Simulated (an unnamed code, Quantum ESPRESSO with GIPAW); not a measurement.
**19F and 13C NMR of RbSrCO3F, calculated**

The task is to compute the NMR parameters of RbSrCO3F site by site.

Program: Quantum ESPRESSO with GIPAW 8.0dev (patched build). Level of theory: DFT, PBEsol, plane-wave PAW (pslibrary 1.0.0 recipes), scalar-relativistic, GIPAW; a patched development version of the program. Results are calculated unless marked as measured.

## Step 1: Starting point

The structure is hexagonal, space group P-6m2 (No. 187). Conventional cell: a = 5.300 Å, b = 5.300 Å, c = 4.790 Å, α = 90.00°, β = 90.00°, γ = 120.00°. Nearest to Sr lie 2 F at 2.40 Å and 6 O at 2.66 Å. Rb has 6 O at 2.97 Å and 3 F at 3.06 Å nearest. F has 2 Sr at 2.40 Å and 3 Rb at 3.06 Å nearest. Nearest to O lie 1 C at 1.30 Å and 2 Sr at 2.66 Å and 2 Rb at 2.97 Å. C has 3 O at 1.30 Å nearest. Farther neighbours and most contacts between anions are not listed.

The cell is an entry of the Crystallography Open Database; it need not be the form that is stable at ambient conditions.

A relaxation of the atoms beforehand (Quantum ESPRESSO with GIPAW) moved none by more than 0.003 Å.

## Step 2: Self-consistent run

The shielding is a linear response of the occupied states, which this run provides. It is converged far beyond what an energy needs, since the response uses the wavefunctions themselves. No empty states are asked for: the response is solved without them. The mesh has a spacing of 0.35 Å⁻¹ at most. The PAW files were made with ld1.x from the pslibrary 1.0.0 recipes, with GIPAW reconstruction switched on (the recipe of F slightly mended, as the packaged one fails to give a sound file).

run_scf.py reads:

```python
from ase import Atoms
from ase.calculators.espresso import Espresso, EspressoProfile

atoms = Atoms(
    ['Sr', 'Rb', 'F', 'O', 'O', 'O', 'C'],
    cell=[
        [5.30000000, 0.00000000, 0.00000000],
        [-2.65000000, 4.58993464, 0.00000000],
        [0.00000000, 0.00000000, 4.79000000],
    ],
    scaled_positions=[
        [0.33333333, 0.66666667, 0.50000000],
        [0.00000000, 0.00000000, 0.00000000],
        [0.33333333, 0.66666667, 0.00000000],
        [0.38412047, 0.19206024, 0.50000000],
        [0.80793976, 0.19206024, 0.50000000],
        [0.80793976, 0.61587953, 0.50000000],
        [0.66666667, 0.33333333, 0.50000000],
    ],
    pbc=True,
)
atoms.calc = Espresso(
    profile=EspressoProfile(command='mpirun -np 4 pw.x -nk 4', pseudo_dir='./'),
    pseudopotentials={
        'Sr': 'Sr.pbesol-spn-kjpaw_psl.1.0.0-gipaw.UPF',
        'Rb': 'Rb.pbesol-spn-kjpaw_psl.1.0.0-gipaw.UPF',
        'F': 'F.pbesol-n-kjpaw_psl.1.0.0-gipaw.UPF',
        'O': 'O.pbesol-n-kjpaw_psl.1.0.0-gipaw.UPF',
        'C': 'C.pbesol-n-kjpaw_psl.1.0.0-gipaw.UPF',
    },
    input_data={
        'control': {'calculation': 'scf', 'prefix': 'x', 'outdir': './tmp/'},
        'system': {'ecutwfc': 55, 'ecutrho': 330, 'nbnd': 24},
        'electrons': {'conv_thr': 1.0e-10, 'mixing_beta': 0.7, 'electron_maxstep': 100},
    },
    kpts=(4, 4, 4),
    koffset=(0, 0, 0),
)
print('energy', atoms.get_potential_energy(), 'eV')
```

ASE writes espresso.pwi from it and starts pw.x, whose log goes to espresso.pwo.

espresso.pwi reads:

```
&CONTROL
   calculation      = 'scf'
   outdir           = './tmp/'
   prefix           = 'x'
   pseudo_dir       = './'
/
&SYSTEM
   nbnd             = 24
   ecutwfc          = 55
   ecutrho          = 330
   ntyp             = 5
   nat              = 7
   ibrav            = 0
/
&ELECTRONS
   electron_maxstep = 100
   conv_thr         = 1e-10
   mixing_beta      = 0.7
/
&IONS
/
&CELL
/
&FCP
/
&RISM
/
ATOMIC_SPECIES
Sr 87.62 Sr.pbesol-spn-kjpaw_psl.1.0.0-gipaw.UPF
Rb 85.4678 Rb.pbesol-spn-kjpaw_psl.1.0.0-gipaw.UPF
F 18.998403163 F.pbesol-n-kjpaw_psl.1.0.0-gipaw.UPF
O 15.999 O.pbesol-n-kjpaw_psl.1.0.0-gipaw.UPF
C 12.011 C.pbesol-n-kjpaw_psl.1.0.0-gipaw.UPF

K_POINTS automatic
4 4 4  0 0 0

CELL_PARAMETERS angstrom
5.30000000000000 0.00000000000000 0.00000000000000
-2.65000000000000 4.58993464000000 0.00000000000000
0.00000000000000 0.00000000000000 4.79000000000000

ATOMIC_POSITIONS angstrom
Sr -0.0000000265 3.0599564420 2.3950000000  
Rb 0.0000000000 0.0000000000 0.0000000000  
F -0.0000000265 3.0599564420 0.0000000000  
O 1.5268788550 0.8815439485 2.3950000000  
O 3.7731210920 0.8815439485 2.3950000000  
O 2.6499999735 2.8268467888 2.3950000000  
C 2.6500000265 1.5299781980 2.3950000000
```

Run with:

```
python run_scf.py
```

The log of the run:

```text
Warning: card &CELL ignored
Warning: card &FCP ignored
Warning: card &RISM ignored

     using ibrav=0 with symmetry is DISCOURAGED, use correct ibrav instead

     bravais-lattice index     =            0
     lattice parameter (alat)  =      10.0155  a.u.
     unit-cell volume          =     786.3475 (a.u.)^3
     number of atoms/cell      =            7
     number of atomic types    =            5
     number of electrons       =        48.00
     number of Kohn-Sham states=           24
     kinetic-energy cutoff     =      55.0000  Ry
     charge density cutoff     =     330.0000  Ry
     scf convergence threshold =      1.0E-10
     mixing beta               =       0.7000
     number of iterations used =            8  plain     mixing
     Exchange-correlation= SLA-PW-PSX-PSC
                           (   1   4  10   8   0   0   0)
[...]
Sr               10.00    87.62000     Sr( 1.00)
     Rb                9.00    85.46780     Rb( 1.00)
     F                 7.00    18.99840     F ( 1.00)
     O                 6.00    15.99900     O ( 1.00)
     C                 4.00    12.01100     C ( 1.00)

     12 Sym. Ops. (no inversion) found
[...]
number of k points=    12
[...]
Dense  grid:    79547 G-vectors     FFT dimensions: (  60,  60,  54)

     Smooth grid:    43297 G-vectors     FFT dimensions: (  48,  48,  45)

     Check: negative core charge=   -0.000005

     Initial potential from superposition of free atoms

     starting charge      47.9708, renormalised to      48.0000
     Starting wfcs are   36 randomized atomic wfcs

     Self-consistent Calculation

     iteration #  1     ecut=    55.00 Ry     beta= 0.70
     Davidson diagonalization with overlap
     ethr =  1.00E-02,  avg # of iterations =  2.0

     total energy              =    -692.70357672 Ry
     estimated scf accuracy    <       1.38584899 Ry

     iteration #  2     ecut=    55.00 Ry     beta= 0.70
     Davidson diagonalization with overlap
     ethr =  2.89E-03,  avg # of iterations =  6.1

     total energy              =    -693.30496358 Ry
     estimated scf accuracy    <       1.71265145 Ry

     iteration #  3     ecut=    55.00 Ry     beta= 0.70
     Davidson diagonalization with overlap
     ethr =  2.89E-03,  avg # of iterations =  2.0

     total energy              =    -693.38799349 Ry
     estimated scf accuracy    <       0.32137956 Ry

[...]
total energy              =    -693.56339966 Ry
[...]
iteration # 21     ecut=    55.00 Ry     beta= 0.70
     Davidson diagonalization with overlap
     ethr =  2.59E-12,  avg # of iterations =  4.1

     total energy              =    -693.56339966 Ry
     estimated scf accuracy    <          1.3E-10 Ry

     iteration # 22     ecut=    55.00 Ry     beta= 0.70
     Davidson diagonalization with overlap
     ethr =  2.76E-13,  avg # of iterations =  6.2

     End of self-consistent calculation
     [one-electron energies left out]

!    total energy              =    -693.56339966 Ry
     total all-electron energy =    -13039.876069 Ry
     estimated scf accuracy    <          8.7E-12 Ry

     The total energy is the sum of the following terms:
     one-electron contribution =    -111.95193700 Ry
     hartree contribution      =      81.55590250 Ry
     xc contribution           =     -73.82505730 Ry
     ewald contribution        =    -178.85695133 Ry
     one-center paw contrib.   =    -410.48535654 Ry

     convergence has been achieved in  22 iterations
[...]
JOB DONE.
```

It took 39 s on 4 MPI ranks of Arm Neoverse V1, shared host; peak memory 0.73 GiB; 2.6 min of CPU time.

It converged in 22 cycles to an estimated accuracy of 9e-12 Ry, on 12 irreducible k-points.

## Step 3: Magnetic response

A uniform field breaks periodicity, so gipaw.x applies it as a wave of small q and takes the limit. It solves for the first-order states, builds the induced current and gets the field at each nucleus by Biot–Savart; the PAW spheres add what the smooth waves miss near the nuclei. pawproj makes the reconstruction use the PAW data sets' own projectors.

nmr.in reads:

```
&inputgipaw
  job = 'nmr'
  prefix = 'x'
  tmp_dir = './tmp/'
  restart_mode = 'from_scratch'
  verbosity = 'low'
  q_gipaw = 0.01
  spline_ps = .true.
  conv_threshold = 1.0d-11
  use_nmr_macroscopic_shape = .false.
  pawproj(1) = .true.
  pawproj(2) = .true.
  pawproj(3) = .true.
  pawproj(4) = .true.
  pawproj(5) = .true.
/
```

Run with:

```
mpirun -np 4 gipaw.x -in nmr.in > nmr.out
```

The log of the run:

```text
[banner, memory and clock lines left out]
[a note of our patched build left out]

     Parallelizing q-star over 1 images

     IMPORTANT: XC functional enforced from input :
     Exchange-correlation= PBESOL
                           (   1   4  10   8   0   0   0)
     Any further DFT definition will be discarded
     Please, verify this is what you really want

     Check: negative core charge=   -0.000005
[...]
projs nearly linearly dependent: l=0  n1,n2= 1, 2  s=  0.99265140
[...]
projs nearly linearly dependent: l=0  n1,n2= 1, 2  s=  0.99580793
[...]
WARNING: some symmetry operations do not permute x, y and z, so the susceptibility and the shape term are
     wrong: all shieldings move alike (in wurtzite BN nosym gave 13 and 6 ppm more at 3 and 6 points an axis).
     Run pw.x with nosym, and raise the mesh until the susceptibility stays

     alpha_pv=     64.4261 eV

     spline_ps is .false., expect some extrapolation errors

     q-space interpolation up to    66.00 Rydberg

     GIPAW job: nmr
     NMR macroscopic correction: no
[...]
Computing the magnetic susceptibility     isolve=0    ethr=  0.1000E-10
     Starting from scratch
     k-point #    1 of    12      pool #  1    cpu time:       1.7
[...]
End of magnetic susceptibility calculation

     f-sum rule (1st term):
           -47.8601         -0.0000          0.0000
            -0.0000        -47.8601         -0.0000
             0.0000          0.0000        -47.8607

     f-sum rule (2nd term):
            -1.0018         -0.0000          0.0000
            -0.0000         -1.0018          0.0000
             0.0000          0.0000         -1.0034

     f-sum rule (should be   -48.8560):
           -48.8619         -0.0000          0.0000
            -0.0000        -48.8619         -0.0000
             0.0000          0.0000        -48.8641

[... susceptibilities left out ...]
     Contributions to the NMR chemical shifts: -------------------------------

     Macroscopic shape contribution in ppm:                    0.00
             0.0000          0.0000          0.0000
             0.0000          0.0000          0.0000
             0.0000          0.0000          0.0000

     Core contribution in ppm:

     Atom  1  Sr  pos: ( -0.000000  0.577350  0.451887)  core sigma:        3439.71
     Atom  2  Rb  pos: (  0.000000  0.000000  0.000000)  core sigma:        3326.77
     Atom  3  F   pos: ( -0.000000  0.577350  0.000000)  core sigma:         305.83
     Atom  4  O   pos: (  0.288090  0.166329  0.451887)  core sigma:         270.50
     Atom  5  O   pos: (  0.711910  0.166329  0.451887)  core sigma:         270.50
     Atom  6  O   pos: (  0.500000  0.533367  0.451887)  core sigma:         270.50
     Atom  7  C   pos: (  0.500000  0.288675  0.451887)  core sigma:         199.99

     Bare contribution in ppm:

     Atom  1  Sr  pos: ( -0.000000  0.577350  0.451887)  bare sigma:         104.52
[...]
Atom  2  Rb  pos: (  0.000000  0.000000  0.000000)  bare sigma:         110.01
[...]
Atom  3  F   pos: ( -0.000000  0.577350  0.000000)  bare sigma:          74.28
[...]
Atom  4  O   pos: (  0.288090  0.166329  0.451887)  bare sigma:           7.54
[...]
Atom  5  O   pos: (  0.711910  0.166329  0.451887)  bare sigma:           7.54
[...]
Atom  6  O   pos: (  0.500000  0.533367  0.451887)  bare sigma:           7.54
[...]
Atom  7  C   pos: (  0.500000  0.288675  0.451887)  bare sigma:         -87.38
[...]
Diamagnetic contribution in ppm:

     Atom  1  Sr  pos: ( -0.000000  0.577350  0.451887)  dia sigma:         -26.19
[...]
Atom  2  Rb  pos: (  0.000000  0.000000  0.000000)  dia sigma:         -15.99
[...]
Atom  3  F   pos: ( -0.000000  0.577350  0.000000)  dia sigma:          42.99
[...]
Atom  4  O   pos: (  0.288090  0.166329  0.451887)  dia sigma:          17.63
[...]
Atom  5  O   pos: (  0.711910  0.166329  0.451887)  dia sigma:          17.63
[...]
Atom  6  O   pos: (  0.500000  0.533367  0.451887)  dia sigma:          17.63
[...]
Atom  7  C   pos: (  0.500000  0.288675  0.451887)  dia sigma:           4.34
[...]
Paramagnetic contribution in ppm:

     Atom  1  Sr  pos: ( -0.000000  0.577350  0.451887)  para sigma:       -1412.11
[...]
Atom  2  Rb  pos: (  0.000000  0.000000  0.000000)  para sigma:       -1013.27
[...]
Atom  3  F   pos: ( -0.000000  0.577350  0.000000)  para sigma:          97.49
[...]
Atom  4  O   pos: (  0.288090  0.166329  0.451887)  para sigma:         -38.97
[...]
Atom  5  O   pos: (  0.711910  0.166329  0.451887)  para sigma:         -38.97
[...]
Atom  6  O   pos: (  0.500000  0.533367  0.451887)  para sigma:         -38.97
[...]
Atom  7  C   pos: (  0.500000  0.288675  0.451887)  para sigma:         -99.47
[...]
Paramagnetic US occ-occ contribution in ppm:

     Atom  1  Sr  pos: ( -0.000000  0.577350  0.451887)  para_oo sigma:          -4.44
[...]
Atom  2  Rb  pos: (  0.000000  0.000000  0.000000)  para_oo sigma:          -1.92
[...]
Atom  3  F   pos: ( -0.000000  0.577350  0.000000)  para_oo sigma:           0.34
[...]
Atom  4  O   pos: (  0.288090  0.166329  0.451887)  para_oo sigma:          -1.84
[...]
Atom  5  O   pos: (  0.711910  0.166329  0.451887)  para_oo sigma:          -1.84
[...]
Atom  6  O   pos: (  0.500000  0.533367  0.451887)  para_oo sigma:          -1.84
[...]
Atom  7  C   pos: (  0.500000  0.288675  0.451887)  para_oo sigma:          -0.51
[...]
Paramagnetic US L_R Q_R contribution in ppm:

     Atom  1  Sr  pos: ( -0.000000  0.577350  0.451887)  para_lq sigma:         794.57
[...]
Atom  2  Rb  pos: (  0.000000  0.000000  0.000000)  para_lq sigma:         724.13
[...]
Atom  3  F   pos: ( -0.000000  0.577350  0.000000)  para_lq sigma:        -313.07
[...]
Atom  4  O   pos: (  0.288090  0.166329  0.451887)  para_lq sigma:        -215.26
[...]
Atom  5  O   pos: (  0.711910  0.166329  0.451887)  para_lq sigma:        -215.26
[...]
Atom  6  O   pos: (  0.500000  0.533367  0.451887)  para_lq sigma:        -215.26
[...]
Atom  7  C   pos: (  0.500000  0.288675  0.451887)  para_lq sigma:         -29.28
[...]
Total NMR chemical shifts in ppm: ---------------------------------------
     (adopting the Simpson convention for anisotropy and asymmetry)-----------

     Atom  1  Sr  pos: ( -0.000000  0.577350  0.451887)  Total sigma:        2896.06
          2844.7223         -0.0000         -0.0000
            -0.0000       2844.7223         -0.0000
            -0.0000         -0.0000       2998.7235

     Sr      1    anisotropy:    154.00    eta:    0.0000
[...]
Atom  2  Rb  pos: (  0.000000  0.000000  0.000000)  Total sigma:        3129.72
          3109.9182         -0.0000          0.0000
            -0.0000       3109.9182          0.0000
             0.0000          0.0000       3169.3300

     Rb      2    anisotropy:     59.41    eta:    0.0000
[...]
Atom  3  F   pos: ( -0.000000  0.577350  0.000000)  Total sigma:         207.85
           128.3082         -0.0000          0.0000
            -0.0000        128.3082         -0.0000
            -0.0000         -0.0000        366.9250

     F       3    anisotropy:    238.62    eta:    0.0000
[...]
Atom  4  O   pos: (  0.288090  0.166329  0.451887)  Total sigma:          39.60
           -12.8901         24.7857         -0.0000
            24.7857        -41.5102          0.0000
             0.0000          0.0000        173.1988

     O       4    anisotropy:    200.40    eta:    0.4284
[...]
Atom  5  O   pos: (  0.711910  0.166329  0.451887)  Total sigma:          39.60
[... its tensor is left out ...]
     Atom  6  O   pos: (  0.500000  0.533367  0.451887)  Total sigma:          39.60
[... its tensor is left out ...]
     Atom  7  C   pos: (  0.500000  0.288675  0.451887)  Total sigma:         -12.32
           -36.3648         -0.0000         -0.0000
            -0.0000        -36.3648          0.0000
             0.0000          0.0000         35.7816

     C       7    anisotropy:     72.15    eta:    0.0000
[...]
```

Elapsed: 3.8 min, on 4 MPI ranks; peak memory 0.49 GiB; 15 min of CPU time.

The f-sum rule is met to 0.0081 of 48.9 (0.02 %). Converged shieldings require that this miss be small, but a small miss does not prove them. gipaw.x warns that with these symmetry operations the susceptibility and the shape term are unreliable; the other terms are not touched.

From the symmetric part of each tensor, with principal values σ11 ≤ σ22 ≤ σ33: σ_iso is their mean, the span is σ33 − σ11 and the skew 3(σ_iso − σ22)/span. (gipaw.x prints an anisotropy in another convention.)

```csv
site,atom no.,atoms in cell,σ_iso (ppm),span (ppm),skew
Sr,1,1,2896,154,1.00
Rb,2,1,3130,59,1.00
F,3,1,207.8,238.6,1.00
O,4,3,39.6,229.0,0.50
C,7,1,-12.3,72.1,1.00
```

The macroscopic shape term is switched off. For a spherical sample the valence susceptibility of this run would add about 7 ppm to every site, a rough estimate, since the susceptibility converges slowly and lacks part of the PAW terms, above all in hexagonal and trigonal cells. Differences within the crystal don't depend on it, but shieldings of different compounds can't be compared to better than a few ppm without it.

An axis of order three or more runs through Sr, Rb, F and C, so two principal values coincide and the skew is ±1. In this run the largest span is that of F (site symmetry -6m2), with principal values 128.3, 128.3 and 366.9 ppm. On O the middle shielded direction lies along its short bond to C.

(Continued in part 2 of 2.)

[Banner, clock, file and message-heading lines were taken out of the pw.x and gipaw.x logs.]

[Logs are printed without paths, hosts, clocks, repeated set-up lines and the standing remarks that a program may print on its own settings, such as how far it seeks lower states.]

[Hosts, paths, dates, database ids (printed as entryN), source tags and the programs' standing remarks are cut or masked in the printed files.]

[Where no reference line passes its bar on scatter, no shift is given, so a measured shift of this compound may stand uncompared.]
